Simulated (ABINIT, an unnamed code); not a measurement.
# MgO (Fm-3m): G0W0 on several meshes in ABINIT, part 2 of 2

Aim: the GW shift of MgO (Fm-3m) against the k mesh.

ABINIT 10.8.3.22 (patched build); PBE and many-body steps on it, plane waves. Known limits of the many-body steps: not at the basis limit; coarse k mesh.

So far. Step 4 (4×4×4): The gap on the mesh goes from 4.89 eV to 7.00 eV, a correction of +2.11 eV. Step 5 (Empty states on the mesh, 6×6×6 mesh, 34 bands): On this mesh the gap is 4.895 eV.

### 6. Screening, 6×6×6 mesh, 30 bands, screening to 141.5 eV

This step: RPA screening on PBE, plane waves, norm-conserving pseudopotentials.

The input, run.abi:

```
acell 3*1.0 Angstrom
rprim 
  -0.000000000000 2.097001392700 2.097001392700
  2.097001392700 -0.000000000000 2.097001392700
  2.097001392700 2.097001392700 -0.000000000000
ntypat 2
znucl 12 8
natom 2
typat 1 2
xred 
  0.000000000000 0.000000000000 0.000000000000
  0.500000000000 0.500000000000 0.500000000000
pp_dirpath "pseudos"
pseudos "Mg.upf, O.upf"
ecut 38
ngkpt 6 6 6
nshiftk 1
shiftk 0 0 0
kptopt 1
chksymbreak 0
istwfk *1
occopt 1
irdwfk 1
optdriver 3
nband 30
ecuteps 5.2
inclvkb 2
awtr 1
symchi 1
indata_prefix "in"
outdata_prefix "out"
tmpdata_prefix "tmp"
```

Run with:

```console
$ abinit run.abi > log
```

Numbers of over 12 decimals in the logs are rounded to 6 here.

The program printed:

```text
.Version 10.8.3.22 of ABINIT. v10.8.2 released Aug 2026.

 Symmetries : space group Fm -3 m (#225); Bravais cF (face-center cubic)
[... echo of the input left out ...]
== DATASET  1 ==================================================================
-   mpi_nproc: 1, omp_nthreads: -1 (-1 if OMP is not activated)

--- !DatasetInfo
iteration_state: {dtset: 1, }
dimensions: {natom: 2, nkpt: 16, mband: 30, nsppol: 1, nspinor: 1, nspden: 1, mpw: 1411, }
cutoff_energies: {ecut:  38.0, pawecutdg:  -1.0, }
electrons: {nelect:   1.60000000E+01, charge:   0.00000000E+00, occopt:   1.00000000E+00, tsmear:   1.00000000E-02, }

 SCREENING: Calculation of the susceptibility and dielectric matrices

 Based on a program developped by R.W. Godby, V. Olevano, G. Onida, and L. Reining.
 Incorporated in ABINIT by V. Olevano, G.-M. Rignanese, and M. Torrent.
.Using double precision arithmetic ; gwpc =  8

[... cell and pseudopotentials left out ...]
--------------------------------------------------------------------------------

 ==== K-mesh for the wavefunctions ====
 Number of points in the irreducible wedge :    16
[... list of points left out ...]
 Together with 48 symmetry operations and time-reversal symmetry
 yields   216 points in the full Brillouin Zone.

 ==== Q-mesh for the screening function ====
 Number of points in the irreducible wedge :    16
[... list of points left out ...]
 Together with 48 symmetry operations and time-reversal symmetry
 yields   216 points in the full Brillouin Zone.

 setmesh: FFT mesh size selected  =    24x   24x   24
          total number of points  =        13824

 vcoul_init : cutoff-mode = AUXILIARY_FUNCTION
 q-points for optical limit:   1
     1)      0.000010    0.000020    0.000030

- screening: taking advantage of time-reversal symmetry
- Maximum band index for partially occupied states nbvw = 8
- Remaining bands to be divided among processors   nbcw = 22
- Number of bands treated by each node ~22

 Number of electrons calculated from density =   16.0000; Expected =   16.0000
 average of density, n =  0.128557
 r_s =    1.2291
 omega_plasma =   34.5863 [eV]

 calculating chi0 at frequencies [eV] :
  1    0.000000E+00    0.000000E+00
  2    0.000000E+00    3.458631E+01

--------------------------------------------------------------------------------
  q-point number  1        q = ( 0.000000, 0.000000, 0.000000) [r.l.u.]
--------------------------------------------------------------------------------
[... chi0 elements left out ...]
 For q-point:  0.000010 0.000020 0.000030
  dielectric constant =   3.0159
  dielectric constant without local fields =   3.2136

  Average fulfillment of the sum rule on Im[epsilon] for q-point    1 :     32.19  [%]
[... wings left out ...]
  q-point number  2        q = ( 0.166667, 0.000000, 0.000000) [r.l.u.]
--------------------------------------------------------------------------------
[... chi0 elements left out ...]
  Average fulfillment of the sum rule on Im[epsilon] for q-point    2 :     54.37  [%]

 [... 14 further q-points ...]
```

This step gave:

```
ε∞ with local fields, on this mesh, along the program's q direction : 3.016
the same without local fields                                       : 3.214
plasma frequency                                                    : 34.59 eV
plane waves in the screening matrix                                 : 65
```

### 7. 6×6×6

This step: G0W0 on PBE, plane waves, norm-conserving pseudopotentials.

run.abi, as its differences from that of step 6:

```diff
@@ -23,8 +23,15 @@
 irdwfk 1
-optdriver 3
+optdriver 4
 nband 30
+gwcalctyp 0
+ecutsigx 38
+symsigma 1
+nkptgw 1
+kptgw 
+  0.0000000000 0.0000000000 0.0000000000
+bdgw 
+  6 12
 ecuteps 5.2
-inclvkb 2
-awtr 1
-symchi 1
+irdscr 1
+ppmodel 1
 indata_prefix "in"
```

Run with:

```console
$ abinit run.abi > log
```

The program printed:

```text
.Version 10.8.3.22 of ABINIT. v10.8.2 released Aug 2026.

 Symmetries : space group Fm -3 m (#225); Bravais cF (face-center cubic)
[... echo of the input left out ...]
== DATASET  1 ==================================================================
-   mpi_nproc: 1, omp_nthreads: -1 (-1 if OMP is not activated)

--- !DatasetInfo
iteration_state: {dtset: 1, }
dimensions: {natom: 2, nkpt: 16, mband: 30, nsppol: 1, nspinor: 1, nspden: 1, mpw: 1411, }
cutoff_energies: {ecut:  38.0, pawecutdg:  -1.0, }
electrons: {nelect:   1.60000000E+01, charge:   0.00000000E+00, occopt:   1.00000000E+00, tsmear:   1.00000000E-02, }

 SIGMA: Calculation of the GW corrections

 Based on a program developped by R.W. Godby, V. Olevano, G. Onida, and L. Reining.
 Incorporated in ABINIT by V. Olevano, G.-M. Rignanese, and M. Torrent.
.Using double precision arithmetic ; gwpc =  8

[... cell and pseudopotentials left out ...]
--------------------------------------------------------------------------------

 ==== K-mesh for the wavefunctions ====
 Number of points in the irreducible wedge :    16
[... list of points left out ...]
 Together with 48 symmetry operations and time-reversal symmetry
 yields   216 points in the full Brillouin Zone.

 ==== Q-mesh for screening function ====
 Number of points in the irreducible wedge :    16
[... list of points left out ...]
 Together with 48 symmetry operations and time-reversal symmetry
 yields   216 points in the full Brillouin Zone.

 vcoul_init : cutoff-mode = AUXILIARY_FUNCTION
 q-points for optical limit:   1
     1)      0.000010    0.000020    0.000030
 setmesh: FFT mesh size selected  =    32x   32x   32
          total number of points  =        32768

 Number of electrons calculated from density =   16.0000; Expected =   16.0000
[...]
number of q-points in BZ                          216
 number of frequencies for dSigma/dE                 9
 frequency step for dSigma/dE [eV]                0.25
 number of omega for Sigma on real axis              0
 max omega for Sigma on real axis  [eV]           0.00
 zcut for avoiding poles [eV]                     0.10

 EPSILON^-1 parameters (SCR file):
 dimension of the eps^-1 matrix on file             65
 dimension of the eps^-1 matrix used                65
 number of plane-waves for wavefunctions          1411
 number of bands                                    30
 number of q-points in IBZ                          16
 number of frequencies                               2
 number of real frequencies                          1
 number of imag frequencies                          1

 matrix elements of self-energy operator (all in [eV])

 Perturbative Calculation

--- !SelfEnergy_ee
iteration_state: {dtset: 1, }
kpoint     : [   0.000,    0.000,    0.000, ]
spin       : 1
KS_gap     :    4.895
QP_gap     :    7.016
Delta_QP_KS:    2.121
data: !SigmaeeData |
     Band     E0 <VxcDFT>   SigX SigC(E0)      Z dSigC/dE  Sig(E)    E-E0       E
        6   4.841 -20.153 -25.631   4.393   0.811  -0.233 -21.033  -0.880   3.961
        7   4.841 -20.153 -25.631   4.393   0.811  -0.233 -21.033  -0.880   3.961
        8   4.841 -20.153 -25.631   4.393   0.811  -0.233 -21.033  -0.880   3.961
        9   9.736 -13.562  -8.944  -3.170   0.858  -0.166 -12.320   1.241  10.977
       10  20.877  -9.643  -3.728  -4.136   0.865  -0.156  -8.105   1.539  22.415
       11  20.877  -9.643  -3.728  -4.136   0.865  -0.156  -8.105   1.539  22.415
       12  20.877  -9.643  -3.728  -4.136   0.865  -0.156  -8.105   1.539  22.415

== END DATASET(S) ==============================================================
================================================================================

 -outvars: echo values of variables after computation  --------
           etotal      0.0000000000E+00
            nband          30
             nkpt          16
          spgroup         225
 [... the other variables as echoed above ...]

 Calculation completed.
```

This step gave:

```
G0W0 gap on the points computed              : 7.016 eV
starting gap on the mesh                     : 4.895 eV
k of the valence top                         : 0, 0, 0
k of the conduction bottom                   : 0, 0, 0
Z at the valence top                         : 0.811
Z at the conduction bottom                   : 0.858
least direct G0W0 gap on the computed points : 7.016 eV
```

Against G0W0 in ABINIT (4×4×4 mesh, 30 bands, screening to 141.5 eV, Godby-Needs plasmon pole), the gap moves by +0.013 eV.

### 8. The runs together

| run | mesh | bands | screening cutoff (eV) | DFT gap (eV) | gap on the mesh (eV) | direct (eV) | ε∞ used |
| --- | --- | --- | --- | --- | --- | --- | --- |
| 4×4×4 | 4×4×4 | 30 | 141.5 | 4.895 | 7.003 | 7.003 | 3.18 |
| 6×6×6 | 6×6×6 | 30 | 141.5 | 4.895 | 7.016 | 7.016 | 3.02 |

### 9. What came out

| Property | Result |
| --- | --- |
| 4×4×4 | 7.003 eV |
| 6×6×6 | 7.016 eV |
| known limits | not at the basis limit; coarse k mesh |

In words: 6×6×6: +0.013 eV against 4×4×4. Bands and cutoff are finite, so the gap is not at the basis limit. The miss can reach some tenths of an eV and take either sign; the mesh is an error of its own. In the G0W0 runs levels were corrected at 1 k point alone, so a gap called «on the mesh» is the least over those, and an edge elsewhere would be missed. The 4×4×4 mesh is coarse for this cell, which bears on the long-range parts of exchange and screening.

[Paths, hosts, dates, memory and timing lines, banners, echoed tables and standing remarks are left out of the program output.]

[Logs are printed without paths, hosts, clocks, repeated set-up lines and the standing remarks that a program may print on its own settings, such as how far it seeks lower states.]

[Runs of the session that timed out or met a known fault of the program may be left out.]

[Hosts, paths, dates, database ids (printed as entryN), source tags and the programs' standing remarks are cut or masked in the printed files.]

[G0W0 gaps are taken among the corrected bands and points alone; a level outside them can change the order at an edge.]

[Where the unnamed code stands beside ABINIT at settings called matched, ABINIT's density can come from a denser mesh and the files from another edition; pairs whose starting gaps differed by over 0.03 eV were left out, so agreement reads better than it is.]
